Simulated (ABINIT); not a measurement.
# A GW chain in ABINIT: MgO (Fm-3m), part 2 of 3

Wanted: ground state, empty states, screening and self-energy for MgO (Fm-3m).

ABINIT 10.8.3; LDA and many-body steps on it, plane waves. Known limits of the many-body steps: not at the basis limit.

So far. Step 2 (Ground state): The gap is direct, at Γ.

## Step 3: Bands along the symmetry lines

Level of this step: DFT, LDA, plane waves, norm-conserving pseudopotentials (ABINIT).

The cheap functional maps the bands first; the places of the edges decide which points the dearer methods must see.

run.abi reads:

```
acell 3*1.0 Angstrom
rprim 
  -0.000000000000 2.097001392700 2.097001392700
  2.097001392700 -0.000000000000 2.097001392700
  2.097001392700 2.097001392700 -0.000000000000
ntypat 2
znucl 12 8
natom 2
typat 1 2
xred 
  0.000000000000 0.000000000000 0.000000000000
  0.500000000000 0.500000000000 0.500000000000
pp_dirpath "pseudos"
pseudos "Mg.upf, O.upf"
ecut 38
iscf -2
irdden 1
kptopt 0
nkpt 50
kpt 
  0.00000000 0.00000000 0.00000000
  0.06250000 0.00000000 0.06250000
  0.12500000 0.00000000 0.12500000
  0.18750000 0.00000000 0.18750000
  0.25000000 0.00000000 0.25000000
  0.31250000 0.00000000 0.31250000
  0.37500000 0.00000000 0.37500000
  0.43750000 0.00000000 0.43750000
  0.50000000 0.00000000 0.50000000
  0.51562500 0.03125000 0.51562500
  0.53125000 0.06250000 0.53125000
  0.54687500 0.09375000 0.54687500
  0.56250000 0.12500000 0.56250000
  0.57812500 0.15625000 0.57812500
  0.59375000 0.18750000 0.59375000
  0.60937500 0.21875000 0.60937500
  0.62500000 0.25000000 0.62500000
  0.37500000 0.37500000 0.75000000
  0.32812500 0.32812500 0.65625000
  0.28125000 0.28125000 0.56250000
  0.23437500 0.23437500 0.46875000
  0.18750000 0.18750000 0.37500000
  0.14062500 0.14062500 0.28125000
  0.09375000 0.09375000 0.18750000
  0.04687500 0.04687500 0.09375000
  0.00000000 0.00000000 0.00000000
  0.06250000 0.06250000 0.06250000
  0.12500000 0.12500000 0.12500000
  0.18750000 0.18750000 0.18750000
  0.25000000 0.25000000 0.25000000
  0.31250000 0.31250000 0.31250000
  0.37500000 0.37500000 0.37500000
  0.43750000 0.43750000 0.43750000
  0.50000000 0.50000000 0.50000000
  0.50000000 0.46875000 0.53125000
  0.50000000 0.43750000 0.56250000
  0.50000000 0.40625000 0.59375000
  0.50000000 0.37500000 0.62500000
  0.50000000 0.34375000 0.65625000
  0.50000000 0.31250000 0.68750000
  0.50000000 0.28125000 0.71875000
  0.50000000 0.25000000 0.75000000
  0.50000000 0.21875000 0.71875000
  0.50000000 0.18750000 0.68750000
  0.50000000 0.15625000 0.65625000
  0.50000000 0.12500000 0.62500000
  0.50000000 0.09375000 0.59375000
  0.50000000 0.06250000 0.56250000
  0.50000000 0.03125000 0.53125000
  0.50000000 0.00000000 0.50000000
istwfk *1
nband 18
nbdbuf 5
tolwfr 1e-07
nstep 50
prtwf 0
prtvol 0
indata_prefix "in"
outdata_prefix "out"
tmpdata_prefix "tmp"
```

On the command line:

```sh
$ OMP_NUM_THREADS=1 mpirun -n 8 abinit run.abi > log
```

Numbers of over 12 decimals in the logs are rounded to 6 here.

Log:

```text
.Version 10.8.3 of ABINIT. v10.8.2 released Aug 2026.

 Symmetries : space group Fm -3 m (#225); Bravais cF (face-center cubic)
[... echo of the input left out ...]
== DATASET  1 ==================================================================
-   mpi_nproc: 8, omp_nthreads: 1 (-1 if OMP is not activated)

--- !DatasetInfo
iteration_state: {dtset: 1, }
dimensions: {natom: 2, nkpt: 50, mband: 18, nsppol: 1, nspinor: 1, nspden: 1, mpw: 1411, }
cutoff_energies: {ecut:  38.0, pawecutdg:  -1.0, }
electrons: {nelect:   1.60000000E+01, charge:   0.00000000E+00, occopt:   1.00000000E+00, tsmear:   1.00000000E-02, }

 Real(R)+Recip(G) space primitive vectors, cartesian coordinates (Bohr,Bohr^-1):
 R(1)=  0.0000000  3.9627583  3.9627583  G(1)= -0.1261747  0.1261747  0.1261747
 R(2)=  3.9627583  0.0000000  3.9627583  G(2)=  0.1261747 -0.1261747  0.1261747
 R(3)=  3.9627583  3.9627583  0.0000000  G(3)=  0.1261747  0.1261747 -0.1261747
 Unit cell volume ucvol=  1.2445798E+02 bohr^3
 Angles (23,13,12)=  6.00000000E+01  6.00000000E+01  6.00000000E+01 degrees

 getcut: wavevector=  0.0000  0.0000  0.0000  ngfft=  32  32  32
         ecut(hartree)=     38.000   => boxcut(ratio)=   2.05769

--- Pseudopotential description ------------------------------------------------
- Mg Generated using ONCVPSP code by D. R. Hamann
- 12.00000  10.00000  180309                  znucl, zion, pspdat
12 -1012 1 -1 1510                            pspcod,pspxc,lmax,lloc,mmax
     nproj     2     2     0
  pspatm : epsatm=    9.23542517
         --- l  ekb(1:nproj) -->
             0    2.239033   -0.828749
             1   -6.545315   -2.523783
 pspatm: atomic psp has been read  and splines computed

- O Generated using ONCVPSP code by D. R. Hamann
-  8.00000   6.00000  201201                  znucl, zion, pspdat
12 -1012 2 -1 926                             pspcod,pspxc,lmax,lloc,mmax
     nproj     2     2     1
  pspatm : epsatm=    6.27558587
         --- l  ekb(1:nproj) -->
             0    6.026028    0.816167
[...]
2   -1.033686
 pspatm: atomic psp has been read  and splines computed

--------------------------------------------------------------------------------

================================================================================
 prteigrs : about to open file out_EIG
 Non-SCF case, kpt    1 (  0.00000  0.00000  0.00000), residuals and eigenvalues=
  9.41E-09  2.96E-08  6.67E-08  6.77E-09  9.93E-08  8.15E-08  1.55E-08  6.22E-08
  1.36E-08  7.19E-09  8.99E-09  5.30E-08  3.11E-08  1.42E-08  8.33E-08  5.29E-08
  8.77E-08  3.26E-08
 -2.4631E+00 -1.2653E+00 -1.2653E+00 -1.2653E+00 -4.6098E-01  1.6385E-01
  1.6385E-01  1.6385E-01  3.4087E-01  7.4328E-01  7.4328E-01  7.4328E-01
  8.8704E-01  9.5675E-01  9.5675E-01  1.0496E+00  1.0496E+00  1.0496E+00
 Non-SCF case, kpt    2 (  0.06250  0.00000  0.06250), residuals and eigenvalues=
  9.50E-09  1.47E-08  5.78E-09  5.25E-08  1.61E-08  2.67E-08  8.52E-09  2.82E-08
[...]
3.19E-08  4.27E-08
[...]
Non-SCF case, kpt    3 (  0.12500  0.00000  0.12500), residuals and eigenvalues=
[...]
Non-SCF case, kpt   49 (  0.50000  0.03125  0.53125), residuals and eigenvalues=
[...]
Non-SCF case, kpt   50 (  0.50000  0.00000  0.50000), residuals and eigenvalues=
[...]
1.1335E-01  1.1335E-01  4.9543E-01  5.2659E-01  6.4251E-01  8.5634E-01
  8.5634E-01  1.1042E+00  1.1583E+00  1.3025E+00  1.3025E+00  1.4233E+00

--- !ResultsGS
iteration_state: {dtset: 1, }
comment   : Summary of ground state results
lattice_vectors:
- [ -0.0000000,   3.9627583,   3.9627583, ]
- [  3.9627583,  -0.0000000,   3.9627583, ]
- [  3.9627583,   3.9627583,  -0.0000000, ]
lattice_lengths: [   5.60419,    5.60419,    5.60419, ]
lattice_angles: [ 60.000,  60.000,  60.000, ] # degrees, (23, 13, 12)
lattice_volume:   1.2445798E+02
convergence: {deltae:  0.000E+00, res2:  0.000E+00, residm:  9.933E-08, diffor:  0.000E+00, }
etotal    :  -7.59171548E+01
entropy   :   0.00000000E+00
fermie    :   1.63852445E-01
cartesian_stress_tensor: null
pressure_GPa: null
xred      :
- [  0.0000E+00,   0.0000E+00,   0.0000E+00, Mg]
- [  5.0000E-01,   5.0000E-01,   5.0000E-01,  O]
cartesian_forces: null
force_length_stats: {min: null, max: null, mean: null, }

 Integrated electronic density in atomic spheres:
 ------------------------------------------------
 Atom  Sphere_radius  Integrated_density
[...]
================================================================================

 ----iterations are completed or convergence reached----

 Mean square residual over all n,k,spin=   31.815E-09; max=  99.332E-09
 reduced coordinates (array xred) for    2 atoms
       0.000000000000      0.000000000000      0.000000000000
       0.500000000000      0.500000000000      0.500000000000

 cartesian coordinates (angstrom) at end:
    1      0.000000     0.000000     0.000000
    2      2.097001     2.097001     2.097001
 length scales=  1.889726125908  1.889726125908  1.889726125908 bohr
              =  1.000000000000  1.000000000000  1.000000000000 angstroms
 prteigrs : about to open file out_EIG
 Eigenvalues (hartree) for nkpt=  50  k points:
 kpt#   1, nband= 18, wtk=  1.00000, kpt=  0.0000  0.0000  0.0000 (reduced coord)
[...]
kpt#   2, nband= 18, wtk=  1.00000, kpt=  0.0625  0.0000  0.0625 (reduced coord)
[...]
kpt#   3, nband= 18, wtk=  1.00000, kpt=  0.1250  0.0000  0.1250 (reduced coord)
[...]
kpt#  49, nband= 18, wtk=  1.00000, kpt=  0.5000  0.0313  0.5313 (reduced coord)
[...]
1.30344    1.44149
 kpt#  50, nband= 18, wtk=  1.00000, kpt=  0.5000  0.0000  0.5000 (reduced coord)
  -2.46260   -1.26820   -1.26643   -1.26643   -0.40003    0.01115    0.11335    0.11335
   0.49543    0.52659    0.64251    0.85634    0.85634    1.10417    1.15828    1.30253
   1.30253    1.42331

== END DATASET(S) ==============================================================
================================================================================

 -outvars: echo values of variables after computation  --------
            nband          18
             nkpt          50
          spgroup         225
 [... the other variables as echoed above ...]

 Calculation completed.
```

The job ended after 2.6 s (8 MPI ranks of Arm Neoverse V2, shared host; peak memory 0.07 GiB).

Numbers from this step:

```yaml
gap: 4.817 eV
k_of_the_valence_top: 0, 0, 0
k_of_the_conduction_bottom: 0, 0, 0
least_direct_gap: 4.817 eV
```

The gap is 4.817 eV, as in the run before at this level.

Electronic bands along the path, in eV, zero at the top of the highest filled band; v1 is the highest filled band, c1 the lowest empty one:

| point | v4 | v3 | v2 | v1 | c1 | c2 | c3 | c4 |
| --- | --- | --- | --- | --- | --- | --- | --- | --- |
| Γ | -17.00 | 0.00 | 0.00 | 0.00 | 4.82 | 15.77 | 15.77 | 15.77 |
| halfway | -16.19 | -2.66 | -0.75 | -0.75 | 8.10 | 11.08 | 15.37 | 17.38 |
| X | -15.34 | -4.16 | -1.37 | -1.37 | 9.02 | 9.87 | 13.03 | 18.84 |
| halfway | -15.33 | -4.00 | -1.84 | -1.32 | 9.41 | 10.39 | 12.87 | 18.50 |
| U | -15.31 | -3.56 | -2.77 | -1.17 | 10.01 | 11.68 | 12.46 | 17.99 |
| jump to K | -15.31 | -3.56 | -2.77 | -1.17 | 10.01 | 11.68 | 12.46 | 17.99 |
| halfway | -16.10 | -2.98 | -1.21 | -0.40 | 8.19 | 11.92 | 15.25 | 17.80 |
| Γ | -17.00 | 0.00 | 0.00 | 0.00 | 4.82 | 15.77 | 15.77 | 15.77 |
| halfway | -16.36 | -2.70 | -0.35 | -0.35 | 7.12 | 12.50 | 16.58 | 16.58 |
| L | -15.58 | -4.73 | -0.66 | -0.66 | 7.86 | 12.55 | 16.17 | 16.17 |
| halfway | -15.43 | -4.09 | -1.97 | -1.01 | 9.63 | 12.14 | 13.37 | 16.78 |
| W | -15.27 | -3.01 | -3.01 | -1.82 | 11.58 | 11.58 | 12.05 | 15.47 |
| halfway | -15.31 | -3.85 | -1.94 | -1.60 | 9.92 | 10.76 | 12.68 | 17.25 |
| X | -15.34 | -4.16 | -1.37 | -1.37 | 9.02 | 9.87 | 13.03 | 18.84 |

The electronic bands as a text plot (rows in eV, shown from -8.0 to 10.8 only):

```
   10.4 |       ++     ++  +                           +    ++++
    9.6 |         +++++++++ ++                        +      ++++
    8.9 |       ++ ++++       ++                     +          +
    8.1 |     ++                +              ++++++
    7.3 |    +                   ++         +++
    6.5 |                                  +
    5.7 |  ++                      ++    ++
    4.9 |++                          ++++
    4.2 |
    3.4 |
    2.6 |
    1.8 |
    1.0 |
    0.2 |**                        ********
   -0.6 | ******            **********  *  ***********
   -1.3 |  **   ************    *  **    **         ******   ****
   -2.1 |    *         **   **** **        *          **  ****
   -2.9 |     **         ***    *           *           ****
   -3.7 |       *****  *********             **        **   ****
   -4.5 |            **                        ********         *
   -5.3 |
   -6.0 |
   -6.8 |
   -7.6 |
         Γ           X  U|K            Γ         L        W     X
```

## Step 4: Empty states on the mesh, 6×6×6 mesh, 117 bands

The sums over transitions need many empty states on a uniform mesh; this step solves for them.

run.abi reads:

```
acell 3*1.0 Angstrom
rprim 
  -0.000000000000 2.097001392700 2.097001392700
  2.097001392700 -0.000000000000 2.097001392700
  2.097001392700 2.097001392700 -0.000000000000
ntypat 2
znucl 12 8
natom 2
typat 1 2
xred 
  0.000000000000 0.000000000000 0.000000000000
  0.500000000000 0.500000000000 0.500000000000
pp_dirpath "pseudos"
pseudos "Mg.upf, O.upf"
ecut 38
ngkpt 6 6 6
nshiftk 1
shiftk 0 0 0
kptopt 1
chksymbreak 0
irdden 1
istwfk *1
nband 117
prtvol 0
optdriver 6
gwr_task "HDIAGO"
paral_kgb 0
occopt 1
indata_prefix "in"
outdata_prefix "out"
tmpdata_prefix "tmp"
```

Log:

```text
[banner, memory and clock lines left out]
.Version 10.8.3 of ABINIT. v10.8.2 released Aug 2026.

 Symmetries : space group Fm -3 m (#225); Bravais cF (face-center cubic)
[... echo of the input left out ...]
== DATASET  1 ==================================================================
-   mpi_nproc: 8, omp_nthreads: 1 (-1 if OMP is not activated)

--- !DatasetInfo
iteration_state: {dtset: 1, }
dimensions: {natom: 2, nkpt: 16, mband: 117, nsppol: 1, nspinor: 1, nspden: 1, mpw: 1411, }
cutoff_energies: {ecut:  38.0, pawecutdg:  -1.0, }
electrons: {nelect:   1.60000000E+01, charge:   0.00000000E+00, occopt:   1.00000000E+00, tsmear:   1.00000000E-02, }

.Using double precision arithmetic; gwpc =  8

- Reading GS density from: in_DEN

--- Pseudopotential description ------------------------------------------------
- Mg Generated using ONCVPSP code by D. R. Hamann
- 12.00000  10.00000  180309                  znucl, zion, pspdat
12 -1012 1 -1 1510                            pspcod,pspxc,lmax,lloc,mmax
     nproj     2     2     0
  pspatm : epsatm=    9.23542517
         --- l  ekb(1:nproj) -->
             0    2.239033   -0.828749
             1   -6.545315   -2.523783
 pspatm: atomic psp has been read  and splines computed

- O Generated using ONCVPSP code by D. R. Hamann
-  8.00000   6.00000  201201                  znucl, zion, pspdat
12 -1012 2 -1 926                             pspcod,pspxc,lmax,lloc,mmax
     nproj     2     2     1
  pspatm : epsatm=    6.27558587
         --- l  ekb(1:nproj) -->
             0    6.026028    0.816167
             1   -4.798959   -1.172522
             2   -1.033686
 pspatm: atomic psp has been read  and splines computed

   2.48176177E+02                                ecore*ucvol(ha*bohr**3)

 Total charge density [el/Bohr^3]
)     Maximum=    3.3704E+00  at reduced coord.    0.0625    0.9375    0.9688
)     Minimum=    1.0287E-02  at reduced coord.    0.2500    0.2500    0.2500
   Integrated=    1.6000E+01

 === KS gaps after direct diagonalization ===
 Direct band gap semiconductor
 Fundamental gap:     4.817 (eV)
   VBM:     4.459 (eV) at k: [ 0.0000E+00,  0.0000E+00,  0.0000E+00]
   CBM:     9.275 (eV) at k: [ 0.0000E+00,  0.0000E+00,  0.0000E+00]
 Direct gap:         4.817 (eV) at k: [ 0.0000E+00,  0.0000E+00,  0.0000E+00]

== END DATASET(S) ==============================================================

 -outvars: echo values of variables after computation  --------
           etotal      0.0000000000E+00
            nband         117
             nkpt          16
          spgroup         225
 [... the other variables as echoed above ...]

 Calculation completed.
```

Run time: 7.1 s. Hardware: 8 MPI ranks; peak memory 1.4 GiB.

This step gave:

| Item | Value |
| --- | --- |
| gap | 4.817 eV |
| k of the valence top | 0, 0, 0 |
| k of the conduction bottom | 0, 0, 0 |
| least direct gap | 4.817 eV |
| k points computed | 16 |
| lowest point of the top converged band, above the valence top | 159.4157 eV |

On this mesh the gap is 4.817 eV.

## Step 5: Screening, 6×6×6 mesh, 109 bands, screening to 244.9 eV

The RPA dielectric matrix is built and inverted for each q.

This step: RPA screening on LDA, plane waves, norm-conserving pseudopotentials.

Changes to run.abi since step 4:

```diff
@@ -20,10 +20,11 @@
 chksymbreak 0
-irdden 1
 istwfk *1
-nband 117
-prtvol 0
-optdriver 6
-gwr_task "HDIAGO"
-paral_kgb 0
 occopt 1
+irdwfk 1
+optdriver 3
+nband 109
+ecuteps 9
+inclvkb 2
+awtr 1
+symchi 1
 indata_prefix "in"
```

Log:

```text
.Version 10.8.3 of ABINIT. v10.8.2 released Aug 2026.

 Symmetries : space group Fm -3 m (#225); Bravais cF (face-center cubic)
[... echo of the input left out ...]
== DATASET  1 ==================================================================
-   mpi_nproc: 8, omp_nthreads: 1 (-1 if OMP is not activated)

--- !DatasetInfo
iteration_state: {dtset: 1, }
dimensions: {natom: 2, nkpt: 16, mband: 109, nsppol: 1, nspinor: 1, nspden: 1, mpw: 1411, }
cutoff_energies: {ecut:  38.0, pawecutdg:  -1.0, }
electrons: {nelect:   1.60000000E+01, charge:   0.00000000E+00, occopt:   1.00000000E+00, tsmear:   1.00000000E-02, }

 SCREENING: Calculation of the susceptibility and dielectric matrices

 Based on a program developped by R.W. Godby, V. Olevano, G. Onida, and L. Reining.
 Incorporated in ABINIT by V. Olevano, G.-M. Rignanese, and M. Torrent.
.Using double precision arithmetic ; gwpc =  8

[... cell and pseudopotentials left out ...]
--------------------------------------------------------------------------------

 ==== K-mesh for the wavefunctions ====
 Number of points in the irreducible wedge :    16
[... list of points left out ...]
 Together with 48 symmetry operations and time-reversal symmetry
 yields   216 points in the full Brillouin Zone.

 ==== Q-mesh for the screening function ====
 Number of points in the irreducible wedge :    16
[... list of points left out ...]
 Together with 48 symmetry operations and time-reversal symmetry
 yields   216 points in the full Brillouin Zone.

 setmesh: FFT mesh size selected  =    24x   24x   24
          total number of points  =        13824

 vcoul_init : cutoff-mode = AUXILIARY_FUNCTION
 q-points for optical limit:   1
     1)      0.000010    0.000020    0.000030

- screening: taking advantage of time-reversal symmetry
- Maximum band index for partially occupied states nbvw = 8
- Remaining bands to be divided among processors   nbcw = 101
- Number of bands treated by each node ~12

 Number of electrons calculated from density =   16.0000; Expected =   16.0000
 average of density, n =  0.128557
 r_s =    1.2291
 omega_plasma =   34.5863 [eV]

 calculating chi0 at frequencies [eV] :
  1    0.000000E+00    0.000000E+00
  2    0.000000E+00    3.458631E+01

--------------------------------------------------------------------------------
  q-point number  1        q = ( 0.000000, 0.000000, 0.000000) [r.l.u.]
--------------------------------------------------------------------------------
[... chi0 elements left out ...]
 For q-point:  0.000010 0.000020 0.000030
  dielectric constant =   3.0865
  dielectric constant without local fields =   3.3098

  Average fulfillment of the sum rule on Im[epsilon] for q-point    1 :     75.55  [%]
[... wings left out ...]
  q-point number  2        q = ( 0.166667, 0.000000, 0.000000) [r.l.u.]
--------------------------------------------------------------------------------
[... chi0 elements left out ...]
  Average fulfillment of the sum rule on Im[epsilon] for q-point    2 :     89.15  [%]

 [... 14 further q-points ...]
```

Run time: 39 s. Hardware: 8 MPI ranks; peak memory 1.3 GiB.

Numbers from this step:

```
ε∞ with local fields, on this mesh, along the program's q direction : 3.087
the same without local fields                                       : 3.310
plasma frequency                                                    : 34.59 eV
plane waves in the screening matrix                                 : 169
```

Local fields lower ε∞ by 7 %.

[end of part 2 of 3]

[Paths, hosts, dates, memory and timing lines, banners, echoed tables and standing remarks are left out of the program output.]

[Logs are printed without paths, hosts, clocks, repeated set-up lines and the standing remarks that a program may print on its own settings, such as how far it seeks lower states.]

[Runs of the session that timed out or met a known fault of the program may be left out.]

[Hosts, paths, dates, database ids (printed as entryN), source tags and the programs' standing remarks are cut or masked in the printed files.]

[G0W0 gaps are taken among the corrected bands and points alone; a level outside them can change the order at an edge.]

[Where the unnamed code stands beside ABINIT at settings called matched, ABINIT's density can come from a denser mesh and the files from another edition; pairs whose starting gaps differed by over 0.03 eV were left out, so agreement reads better than it is.]
